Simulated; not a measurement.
# GaAs (F-43m): energy less the reference against strain, fitted and tested on a withheld row

System: GaAs (F-43m), 1 Ga and 1 As in the cell. From the study “GaAs (F-43m) under uniaxial strain along [001]”.

Method: DFT PBE, scalar-relativistic, plane waves, PAW; PAW set soft_1. Settings shared by all rows: cutoff 420 eV, 12×12×12 k-mesh, Gaussian occupations, smearing width 0.02 eV. At strain (%) 2, 3 and 4 the gap on the mesh is under 0.05 eV, where mesh and smearing no longer suit, so these members are left out. Only the zone centre was solved, so an instability at another wavevector cannot show here.

Stress is positive in compression; energies are extrapolated to zero smearing, and E0 is that at rest; members with a gap under 0.05 eV are left out; the edges not held and the atoms are relaxed in each cell; all runs use 12×12×12 k points and Gaussian smearing of 0.02 eV.

The table, with one value held back:

| strain (%) | energy less the reference (meV/atom) |
| --- | --- |
| -4 | 8.648 |
| -3 | 4.902 |
| -2 | 2.195 |
| -1 | ? |
| 0 | 0.000 |
| 1 | 0.559 |

Choose a law, fit it, and give the withheld energy less the reference (strain = -1 %).

**Law.** Counted from rest, the energy starts with the square of the strain, and a cubic term holds the first anharmonic part. In symbols, E = c2 x² + c3 x³, x in %, with energy less the reference in meV/atom.

**Fit.** Least squares on 4 rows gives c2 = 0.55679 and c3 = 0.0040663.

| strain (%) | computed | fit | computed − fit |
| --- | --- | --- | --- |
| -4 | 8.648 | 8.6484 | -0.0004 |
| -3 | 4.902 | 4.9013 | 0.0007 |
| -2 | 2.195 | 2.1946 | 0.0004 |
| 1 | 0.559 | 0.5609 | -0.0019 |

The cubic term is positive, so stretching costs more than compression of the same size.

**Prediction.** At strain = -1 % the law predicts 0.5527 meV/atom. The computed value is 0.554 meV/atom, 0.0013 above the prediction. The row lies between fitted rows, so this is an interpolation. The miss is about equal to the rms residual of the fit, 0.0010.

Measured cost of this study's runs, whether or not they are used above (PBE, GaAs, 2 atoms, k-mesh 12×12×12, cutoff 420 eV), all on 4 threads of Arm Neoverse V1, shared host:

| run | runs | wall time |
| --- | --- | --- |
| cell relaxation | 7 | 4.2 to 16 s each |
| DFPT phonons | 6 | 13 to 35 s each |

[Hosts, paths, dates, database ids (printed as entryN), source tags and the programs' standing remarks are cut or masked in the printed files.]
